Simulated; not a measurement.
**Li_Al (+1) in a 80-atom cell of Al2O3 (R-3c)**

How does the lattice of Al2O3 (R-3c) respond to Li_Al at charge +1, and which states lie at the filling edge? The model is a cell of 80 host atoms with 1 Al taken out and 1 Li put in.

Calculated with an electronic-structure code; plane-wave PAW DFT, PBEsol; relaxation and single points of a defect supercell at fixed charge in a uniform background.

**1. Set-up**

The cell holds 80 atoms: 31 Al, 1 Li and 48 O. Its edges and angles: a = 10.278 Å, b = 10.278 Å, c = 10.278 Å, α = 55.3°, β = 55.3°, γ = 55.3°. It derives from Al2O3 (space group R-3c). Nearest the centre at fractional (0.426, 0.426, 0.426): Li2 at 0.00 Å, O49 at 1.86 Å, O20 at 1.86 Å, O26 at 1.86 Å, O47 at 1.97 Å, O25 at 1.97 Å, O18 at 1.97 Å, Al1 at 2.66 Å. The cell carries charge +1.

Coordinates:

```xyz
80
Lattice="4.7733 2.7559 8.6752 -4.7733 2.7559 8.6752 0.0000 -5.5117 8.6752" Properties=species:S:1:pos:R:3 pbc="T T T"
Al    0.0000    0.0000    8.4317
Li    0.0000    0.0000   11.0876
Al    0.0000    0.0000    1.9253
Al    0.0000    0.0000    4.5811
O     0.9268   -1.3779    5.4220
O     1.6567    0.1137    7.5908
O    -1.6567   -0.1137    5.4220
O     0.7299    1.4916    5.4220
O    -0.7299   -1.4916    7.5908
O    -0.9268    1.3779    7.5908
Al    0.0000   -2.7559   12.7694
Al    0.0000   -2.7559   15.4252
Al    0.0000   -2.7559    6.2629
Al    0.0000   -2.7559    8.9188
O     0.9268   -4.1338    9.7597
O     1.6567   -2.6422   11.9285
O    -1.6567   -2.8696    9.7597
O     0.7299   -1.2642    9.7597
O    -0.7299   -4.2475   11.9285
O    -0.9268   -1.3779   11.9285
Al   -2.3867    1.3779   12.7694
Al   -2.3867    1.3779   15.4252
Al   -2.3867    1.3779    6.2629
Al   -2.3867    1.3779    8.9188
O    -1.4598    0.0000    9.7597
O    -0.7299    1.4916   11.9285
O    -4.0434    1.2642    9.7597
O    -1.6567    2.8696    9.7597
O    -3.1166   -0.1137   11.9285
O    -3.3135    2.7559   11.9285
Al   -2.3867   -1.3779   17.1070
Al   -2.3867   -1.3779   19.7628
Al   -2.3867   -1.3779   10.6005
Al   -2.3867   -1.3779   13.2564
O    -1.4598   -2.7559   14.0973
O    -0.7299   -1.2642   16.2661
O    -4.0434   -1.4916   14.0973
O    -1.6567    0.1137   14.0973
O    -3.1166   -2.8696   16.2661
O    -3.3135    0.0000   16.2661
Al    2.3867    1.3779   12.7694
Al    2.3867    1.3779   15.4252
Al    2.3867    1.3779    6.2629
Al    2.3867    1.3779    8.9188
O     3.3135    0.0000    9.7597
O     4.0434    1.4916   11.9285
O     0.7299    1.2642    9.7597
O     3.1166    2.8696    9.7597
O     1.6567   -0.1137   11.9285
O     1.4598    2.7559   11.9285
Al    2.3867   -1.3779   17.1070
Al    2.3867   -1.3779   19.7628
Al    2.3867   -1.3779   10.6005
Al    2.3867   -1.3779   13.2564
O     3.3135   -2.7559   14.0973
O     4.0434   -1.2642   16.2661
O     0.7299   -1.4916   14.0973
O     3.1166    0.1137   14.0973
O     1.6567   -2.8696   16.2661
O     1.4598    0.0000   16.2661
Al    0.0000    2.7559   17.1070
Al    0.0000    2.7559   19.7628
Al    0.0000    2.7559   10.6005
Al    0.0000    2.7559   13.2564
O     0.9268    1.3779   14.0973
O     1.6567    2.8696   16.2661
O    -1.6567    2.6422   14.0973
O     0.7299    4.2475   14.0973
O    -0.7299    1.2642   16.2661
O    -0.9268    4.1338   16.2661
Al    0.0000    0.0000   21.4446
Al    0.0000    0.0000   24.1004
Al    0.0000    0.0000   14.9382
Al    0.0000    0.0000   17.5940
O     0.9268   -1.3779   18.4349
O     1.6567    0.1137   20.6037
O    -1.6567   -0.1137   18.4349
O     0.7299    1.4916   18.4349
O    -0.7299   -1.4916   20.6037
O    -0.9268    1.3779   20.6037
```

Screening for the image-charge correction: ε∞ = (3.29, 3.29, 3.26), ε0 = (9.66, 9.66, 11.75), from a response run on this crystal (DFPT, PBEsol) at that run's own cell.

The cell's shortest repeat is 9.5 Å.

The total moment is held at 3 μB.

**2. Relaxing the atoms, PBEsol**

Each atom starts 0.05 Å or so off its site in a random direction: a symmetric start keeps its symmetry, and would miss off-centre moves and Jahn–Teller distortions. Forces are taken at one point at (¼, ¼, ¼). The cell holds 1 electron fewer than the neutral one, with a uniform background that keeps it neutral on the whole. The moment is locked at 3 μB to get this spin state; other moments, where tried, are runs of their own.

qp1_M3.relax/input.yaml

```yaml
crystal:
  lattice:
    - [2.38665266, 1.37793456, 4.33762254]
    - [-2.38665266, 1.37793456, 4.33762254]
    - [0.0, -2.75586912, 4.33762254]
  atoms:
    - { symbol: Al, position: [0.6479532, 0.6479532, 0.6479532] }
    - { symbol: Al, position: [0.8520468, 0.8520468, 0.8520468] }
    - { symbol: Al, position: [0.1479532, 0.1479532, 0.1479532] }
    - { symbol: Al, position: [0.3520468, 0.3520468, 0.3520468] }
    - { symbol: O, position: [0.44416831, 0.05583169, 0.75] }
    - { symbol: O, position: [0.94416831, 0.25, 0.55583169] }
    - { symbol: O, position: [0.05583169, 0.75, 0.44416831] }
    - { symbol: O, position: [0.75, 0.44416831, 0.05583169] }
    - { symbol: O, position: [0.25, 0.55583169, 0.94416831] }
    - { symbol: O, position: [0.55583169, 0.94416831, 0.25] }
  supercell: [2, 2, 2]
  defects: [{ substitution: { at: 1, symbol: Li } }]
total_charge: 1
basis:
  ecutwfc: 420
  xc_grid: 2
hamiltonian:
  xc: pbesol
  pseudopotentials: { kind: paw, paw: { folder: soft_1 }, xc_functional: pbe }
kpoints:
  mp_grid: { grid: [1, 1, 1], shift: [0.25, 0.25, 0.25] }
magnetization:
  spin_polarized: true
  initial_magnetization: 3
  spin_locking: { lock_magnetization: hard }
scf:
  occupations: { method: fixed }
  max_iter: 60
output:
  forces: true
  charged_corrections: { epsilon: [3.29, 3.29, 3.26], static_epsilon: [9.66, 9.66, 11.75] }
relax:
  f_tol: 0.02
  max_steps: 80
  random_displacement: { amplitude: 0.05, seed: 9414 }
checkpoint:
  write: "../qp1_M3.relax.run"
  compress: false
  write_wavefunctions: true
  write_every: 100000
```

On the command line:

```
$ dft run input.yaml --threads 4 --pin off --max-ram 7536MiB --backend cpu --events-out ev --progress --plain --runs-dir out
```

Numbers of over 12 decimals in the logs are rounded to 6 here.

The log of the run:

```text
[... repeated set-up lines and file paths are left out, and long positions are rounded to six places ...]
Engine: dft, aarch64-unknown-linux-gnu
Pseudopotentials: kind: paw
Pseudopotential: Al, paw, valence charge 3, recommended cutoff 420 eV (normal), soft_1/Al.paw
Pseudopotential: Li, paw, valence charge 3, recommended cutoff 420 eV (normal), soft_1/Li.paw
Pseudopotential: O, paw, valence charge 6, recommended cutoff 420 eV (normal), soft_1/O.paw
Functional definition: PBEsol
  exchange = pbesol_x
  correlation = pbesol_c
Crystal: 80 atoms, lattice volume = 684.717 Å³
Basis set: ecut = 420 eV, 13355 PW (Γ), exchange–correlation on 144×144×144 points (8 copies of the dense FFT grid, shifted against one another)
Bands: 273, of which v1, the nominal top of the filled ones, is band 192 counted from 1 (191 counted from 0)
Symmetry: 1 space group operations
k-points: 1
Non-local potential: Al, projectors of the file, l = 0: 2, l = 1: 2, l = 2: 1
Non-local potential: Li, projectors of the file, l = 0: 3, l = 1: 2, l = 2: 1
Non-local potential: O, projectors of the file, l = 0: 2, l = 1: 2, l = 2: 1
PAW form: soft (Blöchl's): semilocal exchange-correlation on the pseudo side does not see the compensation charge
PAW frozen core: Al, regenerated for the run's functional, and the local potential with it (the file was generated under x = pbe(κ = 0.804, μ = 0.219515), c = pbe(β = 0.066725))
PAW frozen core: O, regenerated for the run's functional, and the local potential with it (the file was generated under x = pbe(κ = 0.804, μ = 0.219515), c = pbe(β = 0.066725))
PAW one-centre angular grid: Al, 110 points (default); XC on 64 Gauss nodes
PAW one-centre angular grid: Li, 110 points (default); XC on 64 Gauss nodes
PAW one-centre angular grid: O, 110 points (default); XC on 64 Gauss nodes
Initial density: superposition of atomic densities (chi_scale 0.1, normalization cell, long waves kept (reshape's long-wave potential 0.04 eV rms))
Starting moments: Σ|m| = 3 μB on 80 of 80 sites
Initial wavefunctions: pseudopotential atomic-orbital guess
Functional: x = pbesol(κ = 0.804, μ = 0.123457), c = pbesol(β = 0.046)
SCF iter   1: F=—  HF=-43534.489656 eV  |F-HF|=—  |Δ(HF+E_count)|=         —  Δρ=6.19e-2 (↑6.19e-2 ↓5.87e-2)  dr2=9.71e1  dr2_m=3.17e-1  M=3.000 μB ∫|m|=3.006 μB  β_m=0.30  ethr=3.10e-3  ⟨swp⟩=5.0  Hψ=1762  notcnv=0  defer=156
preconditioner: auto → Resta (q_TF=auto, 2.477 Å⁻¹)  ε∞=3.3  [insulator: Δε(μ)=0.026 eV  Ē_g=18.085 eV  n_scr=174 (ndim 8)  ℏωp=27.7 eV  f_vac=0.000  ε∞_Penn≈3.3]
spin=Collinear: Resta preconditioning applied to the charge; magnetization (m = ρ↑ − ρ↓) channel mixes plain (no charge-response kernel on spin).
SCF iter   2: F=—  HF=-43514.170825 eV  |F-HF|=—  |Δ(HF+E_count)|=    2.03e1  Δρ=3.45e-2 (↑3.02e-2 ↓3.45e-2)  dr2=2.64e1  dr2_m=7.25e-1  M=3.000 μB ∫|m|=3.056 μB  β_m=0.42  ethr=3.10e-3  ⟨swp⟩=2.5  Hψ=925  notcnv=0  defer=158
SCF iter   3: F=—  HF=-43509.773279 eV  |F-HF|=—  |Δ(HF+E_count)|=    4.40e0  Δρ=3.04e-2 (↑1.65e-2 ↓3.04e-2)  dr2=1.46e1  dr2_m=6.73e-1  M=3.000 μB ∫|m|=3.224 μB  β_m=0.37  ethr=3.10e-3  ⟨swp⟩=2.5  Hψ=784  notcnv=0  defer=158
SCF iter   4: F=—  HF=-43507.829287 eV  |F-HF|=—  |Δ(HF+E_count)|=    1.94e0  Δρ=2.00e-2 (↑1.06e-2 ↓2.00e-2)  dr2=4.91e0  dr2_m=4.33e-1  M=3.000 μB ∫|m|=3.164 μB  β_m=0.64  ethr=3.10e-3  ⟨swp⟩=2.0  Hψ=567  notcnv=0  defer=158
SCF iter   5: F=—  HF=-43508.894396 eV  |F-HF|=—  |Δ(HF+E_count)|=    1.07e0  Δρ=3.41e-2 (↑8.61e-3 ↓3.41e-2)  dr2=1.58e1  dr2_m=1.34e0  M=3.000 μB ∫|m|=3.289 μB  β_m=0.48  ethr=1.28e-3  ⟨swp⟩=3.0  Hψ=694  notcnv=0  defer=158  recentre
SCF iter   6: F=—  HF=-43507.564220 eV  |F-HF|=—  |Δ(HF+E_count)|=    1.33e0  Δρ=1.50e-2 (↑2.94e-3 ↓1.50e-2)  dr2=2.48e0  dr2_m=2.90e-1  M=3.000 μB ∫|m|=3.201 μB  β_m=0.37  ethr=1.28e-3  ⟨swp⟩=2.0  Hψ=603  notcnv=0  defer=158
SCF iter   7: F=—  HF=-43507.439621 eV  |F-HF|=—  |Δ(HF+E_count)|=   1.25e-1  Δρ=1.23e-2 (↑1.84e-3 ↓1.23e-2)  dr2=1.76e0  dr2_m=2.09e-1  M=3.000 μB ∫|m|=3.201 μB  β_m=0.39  ethr=6.47e-4  ⟨swp⟩=2.0  Hψ=414  notcnv=0  defer=158
SCF iter   8: F=—  HF=-43507.415774 eV  |F-HF|=—  |Δ(HF+E_count)|=   2.38e-2  Δρ=1.17e-2 (↑1.60e-3 ↓1.17e-2)  dr2=1.50e0  dr2_m=1.87e-1  M=3.000 μB ∫|m|=3.202 μB  β_m=0.29  ethr=4.60e-4  ⟨swp⟩=2.0  Hψ=395  notcnv=0  defer=158
SCF iter   9: F=—  HF=-43507.351889 eV  |F-HF|=—  |Δ(HF+E_count)|=   6.39e-2  Δρ=3.88e-3 (↑9.54e-4 ↓3.88e-3)  dr2=1.25e-1  dr2_m=2.68e-2  M=3.000 μB ∫|m|=3.188 μB  β_m=0.44  ethr=3.92e-4  ⟨swp⟩=1.5  Hψ=395  notcnv=0  defer=157
SCF iter  10: F=—  HF=-43507.363713 eV  |F-HF|=—  |Δ(HF+E_count)|=   1.18e-2  Δρ=6.14e-3 (↑9.92e-4 ↓6.14e-3)  dr2=3.54e-1  dr2_m=5.13e-2  M=3.000 μB ∫|m|=3.192 μB  β_m=0.44  ethr=3.27e-5  ⟨swp⟩=2.5  Hψ=583  notcnv=0  defer=159
SCF iter  11: F=—  HF=-43507.348733 eV  |F-HF|=—  |Δ(HF+E_count)|=   1.50e-2  Δρ=2.76e-3 (↑5.12e-4 ↓2.76e-3)  dr2=7.53e-2  dr2_m=1.14e-2  M=3.000 μB ∫|m|=3.195 μB  β_m=0.42  ethr=3.27e-5  ⟨swp⟩=2.0  Hψ=570  notcnv=0  defer=159
SCF iter  12: F=—  HF=-43507.350113 eV  |F-HF|=—  |Δ(HF+E_count)|=   1.38e-3  Δρ=2.98e-3 (↑3.08e-4 ↓2.98e-3)  dr2=8.93e-2  dr2_m=1.32e-2  M=3.000 μB ∫|m|=3.197 μB  β_m=0.31  ethr=1.97e-5  ⟨swp⟩=2.0  Hψ=489  notcnv=0  defer=158
SCF iter  13: F=—  HF=-43507.347234 eV  |F-HF|=—  |Δ(HF+E_count)|=   2.88e-3  Δρ=1.03e-3 (↑1.92e-4 ↓1.03e-3)  dr2=1.08e-2  dr2_m=1.56e-3  M=3.000 μB ∫|m|=3.197 μB  β_m=0.30  ethr=1.97e-5  ⟨swp⟩=1.5  Hψ=394  notcnv=0  defer=158
SCF iter  14: F=—  HF=-43507.346837 eV  |F-HF|=—  |Δ(HF+E_count)|=   3.97e-4  Δρ=5.28e-4 (↑1.29e-4 ↓5.28e-4)  dr2=2.55e-3  dr2_m=4.32e-4  M=3.000 μB ∫|m|=3.198 μB  β_m=0.28  ethr=2.81e-6  ⟨swp⟩=1.5  Hψ=393  notcnv=0  defer=158
SCF iter  15: F=—  HF=-43507.347300 eV  |F-HF|=—  |Δ(HF+E_count)|=   4.63e-4  Δρ=2.09e-4 (↑8.80e-5 ↓2.09e-4)  dr2=3.62e-4  dr2_m=6.88e-5  M=3.000 μB ∫|m|=3.198 μB  β_m=0.29  ethr=6.66e-7  ⟨swp⟩=2.0  Hψ=478  notcnv=0  defer=157
SCF iter  16: F=—  HF=-43507.347314 eV  |F-HF|=—  |Δ(HF+E_count)|=   1.31e-5  Δρ=1.19e-4 (↑5.42e-5 ↓1.19e-4)  dr2=9.32e-5  dr2_m=2.78e-5  M=3.000 μB ∫|m|=3.199 μB  β_m=0.34  ethr=9.45e-8  ⟨swp⟩=1.5  Hψ=423  notcnv=0  defer=157
SCF iter  17: F=—  HF=-43507.347327 eV  |F-HF|=—  |Δ(HF+E_count)|=   1.39e-5  Δρ=1.03e-4 (↑3.11e-5 ↓1.03e-4)  dr2=1.24e-4  dr2_m=1.37e-5  M=3.000 μB ∫|m|=3.199 μB  β_m=0.28  ethr=2.43e-8  ⟨swp⟩=2.0  Hψ=682  notcnv=0  defer=157
SCF iter  18: F=—  HF=-43507.347324 eV  |F-HF|=—  |Δ(HF+E_count)|=   3.07e-6  Δρ=5.18e-5 (↑1.73e-5 ↓5.18e-5)  dr2=2.49e-5  dr2_m=4.48e-6  M=3.000 μB ∫|m|=3.199 μB  β_m=0.26  ethr=2.43e-8  ⟨swp⟩=2.0  Hψ=677  notcnv=0  defer=157
[...]
SCF iter   3: F=—  HF=-43509.479515 eV  |F-HF|=—  |Δ(HF+E_count)|=   8.34e-4  Δρ=2.25e-4 (↑6.11e-5 ↓2.25e-4)  dr2=5.16e-4  dr2_m=8.08e-5  M=3.000 μB ∫|m|=3.214 μB  β_m=0.17  ethr=6.19e-7  ⟨swp⟩=2.0  Hψ=403  notcnv=0  defer=155
SCF iter   4: F=—  HF=-43509.479499 eV  |F-HF|=—  |Δ(HF+E_count)|=   1.60e-5  Δρ=9.93e-5 (↑4.87e-5 ↓9.93e-5)  dr2=1.05e-4  dr2_m=1.74e-5  M=3.000 μB ∫|m|=3.214 μB  β_m=0.19  ethr=1.35e-7  ⟨swp⟩=1.0  Hψ=391  notcnv=0  defer=155
SCF iter   5: F=—  HF=-43509.479496 eV  |F-HF|=—  |Δ(HF+E_count)|=   3.53e-6  Δρ=6.94e-5 (↑2.51e-5 ↓6.94e-5)  dr2=6.04e-5  dr2_m=6.07e-6  M=3.000 μB ∫|m|=3.214 μB  β_m=0.18  ethr=2.73e-8  ⟨swp⟩=3.0  Hψ=696  notcnv=0  defer=155
SCF iter   6: F=—  HF=-43509.479963 eV  |F-HF|=—  |Δ(HF+E_count)|=   4.68e-4  Δρ=3.32e-5 (↑1.26e-5 ↓3.32e-5)  dr2=1.07e-5  dr2_m=1.59e-6  M=3.000 μB ∫|m|=3.214 μB  β_m=0.19  ethr=1.58e-8  ⟨swp⟩=1.0  Hψ=391  notcnv=0  defer=155
SCF iter   7: F=—  HF=-43509.479963 eV  |F-HF|=—  |Δ(HF+E_count)|=   3.71e-7  Δρ=2.01e-5 (↑9.15e-6 ↓2.01e-5)  dr2=4.12e-6  dr2_m=5.33e-7  M=3.000 μB ∫|m|=3.214 μB  β_m=0.20  ethr=2.81e-9  ⟨swp⟩=1.0  Hψ=391  notcnv=0  defer=155
SCF iter   8: F=—  HF=-43509.479963 eV  |F-HF|=—  |Δ(HF+E_count)|=   2.16e-7  Δρ=1.06e-5 (↑5.02e-6 ↓1.06e-5)  dr2=1.25e-6  dr2_m=1.86e-7  M=3.000 μB ∫|m|=3.214 μB  β_m=0.27  ethr=1.08e-9  ⟨swp⟩=1.5  Hψ=393  notcnv=0  defer=155
SCF iter   9: F=—  HF=-43509.479963 eV  |F-HF|=—  |Δ(HF+E_count)|=   5.19e-8  Δρ=6.93e-6 (↑2.50e-6 ↓6.93e-6)  dr2=4.62e-7  dr2_m=7.41e-8  M=3.000 μB ∫|m|=3.214 μB  β_m=0.34  ethr=3.27e-10  ⟨swp⟩=1.0  Hψ=391  notcnv=0  defer=155
iter 10 did not close the SCF: its close was put off for a magnetic moment that had not settled (scf_convergence_deferred on its scf_iter line)
SCF iter  10: F=-43509.479963 eV  HF=-43509.479963 eV  |F-HF|=3.78e-8  |Δ(HF+E_count)|=   1.22e-8  Δρ=2.34e-6 (↑1.12e-6 ↓2.34e-6)  dr2=6.11e-8  dr2_m=6.26e-9  M=3.000 μB ∫|m|=3.214 μB  β_m=0.33  ethr=2.61e-11  ⟨swp⟩=2.0  Hψ=1252  notcnv=0
SCF iter  11: F=—  HF=-43509.479963 eV  |F-HF|=—  |Δ(HF+E_count)|=   2.74e-9  Δρ=5.19e-6 (↑5.21e-7 ↓5.19e-6)  dr2=2.38e-7  dr2_m=3.94e-8  M=3.000 μB ∫|m|=3.214 μB  β_m=0.25  ethr=1.59e-11  ⟨swp⟩=2.0  Hψ=627  notcnv=0  defer=155  recentre
iter 12 did not close the SCF: its close was put off for a magnetic moment that had not settled (scf_convergence_deferred on its scf_iter line)
SCF iter  12: F=-43509.479963 eV  HF=-43509.479963 eV  |F-HF|=5.81e-9  |Δ(HF+E_count)|=   5.56e-9  Δρ=1.23e-6 (↑4.34e-7 ↓1.23e-6)  dr2=1.10e-8  dr2_m=2.64e-9  M=3.000 μB ∫|m|=3.214 μB  β_m=0.25  ethr=1.59e-11  ⟨swp⟩=1.5  Hψ=975  notcnv=0
SCF iter  13: F=-43509.479963 eV  HF=-43509.479963 eV  |F-HF|=8.22e-9  |Δ(HF+E_count)|=  3.93e-10  Δρ=1.03e-6 (↑3.48e-7 ↓1.03e-6)  dr2=1.15e-8  dr2_m=1.65e-9  M=3.000 μB ∫|m|=3.214 μB  ethr=2.87e-12  ⟨swp⟩=1.0  Hψ=945  notcnv=0
SCF 10 converged in 13 iterations: F = -43509.479963 eV  dr2 = 1.15e-8
relax step  10: F+E_penalty+E_count = -43509.47996269 eV  Δ(F+E_penalty+E_count) = -9.585e-5 eV  max|allowed force component| = 1.167e-2 eV/Å  Δτ_max = 0.0019 Å  (13 SCF iters, accepted)
NSCF: frozen V_eff on 1 k-points
the band table was solved once a step of the walk had ended and its energy, with any forces and stress, was formed, with the checks that follow a solve (2853 applications of the Hamiltonian). They found nothing against the state; [...]
SCF converged after 13 iterations
Stability checked in part: among states of this total moment the steps that led to this state did not find it unstable. No probe was made; neither looks for a lower state of another moment (fixed_total_moment; see scf.lower_state_search)
Magnetization: 3.0000 μB (193.0000 up, 190.0000 down)
Absolute magnetization: 3.2145 μB (∫|ρ↑−ρ↓|, with the PAW one-centre terms)
Spin contamination: 0.0039 ħ² per cell (⟨S²⟩ above its minimum at these occupations)
Per-site moments (μB) at R_I (Å): [(-0.00143444, 0.778755), (0.00380432, 0.801373), (-0.000401352, 0.767208), [... 77 left out ...]
Free energy (F): -43509.479963 eV
Harris-Foulkes:  -43509.479963 eV  (|F-HF|=8.22e-9)
Internal energy: -43509.479963 eV  (E = F + TS)
E sigma→0 (E₀):  -43509.479963 eV
Fermi energy:    7.347631 (↑ 7.224631, ↓ 7.347631) eV
--- Per-component energies (eV) ---
  E_band       = 300.610657
  E_kinetic    = 9054.658442
  E_local      = -15796.648577  (includes V_loc(G=0)·N_el)
  E_nonlocal   = 2798.455804
  E_hartree    = 5926.032910
  E_xc         = -4635.426891
  E_vxc        = -5375.357115  (∫ρ·V_xc dr)
  E_paw        = -21740.043099  (= ΣΔE_a)
  E_vpaw       = -2232.601914  (= ΣTr[D̂ρ^β])
  E_aug_tail   = 0.038140  (compensation charges beyond the density's cutoff)
  E_ewald      = -19118.833822
  E_core_change = 2.287131  (= ΣΔE_core)
  E_smearing   = -0.000000  (= −TS)
  E_closure    = -0.000000  (closes the sum)
  E_deformation_potential = 18.433687  (in the stress; not in F)
  Σ components = -43509.479963   (vs F -43509.479963, Δ=0.00e0)
--- Forces (eV/Å), atoms counted from 1 ---
  atom   1  Al     0.00113890     0.00436026    -0.00241726
  atom   2  Li    -0.00061076    -0.00282732    -0.00298192
  [... 15 atoms left out ...]
  atom  18  O     -0.01005062    -0.00125840    -0.01166833
  [... 1 atom left out ...]
  atom  20  O      0.00191351     0.00563725    -0.00271764
  [... 4 atoms left out ...]
  atom  25  O      0.00228942    -0.00035879    -0.00241210
  atom  26  O     -0.00948539    -0.00039695     0.00610320
  [... 20 atoms left out ...]
  atom  47  O      0.00266754    -0.01043020    -0.00427503
  [... 1 atom left out ...]
  atom  49  O      0.00499662     0.00274220     0.00754931
  [... 3 atoms left out ...]
  atom  53  Al     0.00240949     0.00530888     0.00641398
  [... 9 atoms left out ...]
  atom  63  Al     0.00220080     0.00387207    -0.00770029
  [... 17 atoms left out ...]
  max |Σ_I F_I| component: 2.14e-5 eV/Å
--- Charged-cell corrections in eV (Makov–Payne, q = +1.000 e, ε = [9.660, 9.660, 11.750]) ---
  F (periodic)     = -43509.479963  (uncorrected; the corrections below are reported, never added to it)
  E_corr1          = +0.228800  (monopole, q²α_M/2ε̄L, of the cell on which ε is isotropic)
  F Makov-Payne    = -43509.251163  (F + E_corr1; no measured alignment; for a localised charge, not one spread in a band: unchecked)
  no potential alignment in this run, which stands beside a crystal: run the host's input off dft write-host-input, and read the two finished runs by dft place-levels (neither reads a slab, a wire or a sheet, whose cell leaves a vacuum)
--- Band table (eV) ---
  k-point 0 ↑: bands = ["-33.9543", "-11.7709", "-11.2605", "-10.8445", [... 265 left out ...] "20.4562", "20.4840", "20.5569", "20.5883"]
  k-point 0 ↓: bands = ["-33.9568", "-11.7083", "-11.1913", "-10.7656", [... 265 left out ...] "20.4854", "20.5069", "20.5771", "20.6071"]
--- Relaxed structure (10 steps of the walk, 10 accepted, 0 SCFs on fresh bases) ---
  F+E_penalty+E_count = -43509.47996269 eV   max|allowed force component| = 1.167e-2 eV/Å
  atoms:
    - { symbol: Al, position: [0.326157, 0.326228, 0.325719] }
    - { symbol: Li, position: [0.430364, 0.430527, 0.423885] }
    [... 15 atoms left out ...]
    - { symbol: O, position: [0.372472, 0.212037, 0.529327] }
    [... 1 atom left out ...]
    - { symbol: O, position: [0.263707, 0.476931, 0.637889] }
    [... 4 atoms left out ...]
    - { symbol: O, position: [0.210542, 0.529528, 0.373446] }
    - { symbol: O, position: [0.475152, 0.639518, 0.264631] }
    [... 20 atoms left out ...]
    - { symbol: O, position: [0.528839, 0.374003, 0.213039] }
    [... 1 atom left out ...]
    - { symbol: O, position: [0.637315, 0.266111, 0.474541] }
    [... 3 atoms left out ...]
    - { symbol: Al, position: [0.570449, 0.080686, 0.571560] }
    [... 9 atoms left out ...]
    - { symbol: Al, position: [0.573353, 0.570325, 0.078950] }
    [... 17 atoms left out ...]
```

Run time: 4.3 min. Hardware: 4 threads of Arm Neoverse V1, shared host; peak memory 2.3 GiB; 17 min of CPU time.

Step by step:

```tsv
step	energy less that of the first step (eV)	largest force component (eV/Å)
1	0.0000	1.6116
2	-1.2840	1.1638
3	-1.9714	0.9848
4	-2.0599	0.3619
5	-2.1200	0.1900
6	-2.1253	0.1335
7	-2.1292	0.0860
8	-2.1325	0.0177
9	-2.1325	0.0179
10	-2.1326	0.0117
```

The atoms that moved most (Å, from the sites as typed, ahead of the random displacement, the mean shift of all atoms taken out):

```tsv
atom	dx	dy	dz	length
O20	-0.087	-0.106	0.027	0.140
O26	-0.051	0.113	0.034	0.128
O49	0.119	-0.021	0.022	0.123
O25	-0.059	-0.028	-0.103	0.122
O18	0.040	-0.052	-0.100	0.120
O47	0.013	0.040	-0.083	0.093
Li2	0.003	0.027	0.055	0.061
Al63	0.018	-0.048	0.003	0.052
```

The largest force component ends at 0.0117 eV/Å, within the tolerance of 0.02 eV/Å. The energy fell by 2.13 eV, counted from the randomly displaced start.

Neighbours of Li2 at the end:

```tsv
atom	distance (Å)
O26	1.943
O49	1.955
O20	1.995
O47	2.080
O25	2.128
O18	2.142
Al1	2.661
Al63	2.734
Al53	2.774
Al33	2.789
```

(Continued in part 2 of 2.)

[Logs are printed without paths, hosts, clocks, repeated set-up lines and the standing remarks that a program may print on its own settings, such as how far it seeks lower states.]

[Hosts, paths, dates, database ids (printed as entryN), source tags and the programs' standing remarks are cut or masked in the printed files.]

[A defect's name tells the site on which it was built; relaxed atoms can leave that site.]

[For some hosts the program warned that the k-mesh of the response run may be too coarse for force constants and the static dielectric constant; such warnings are not shown here.]
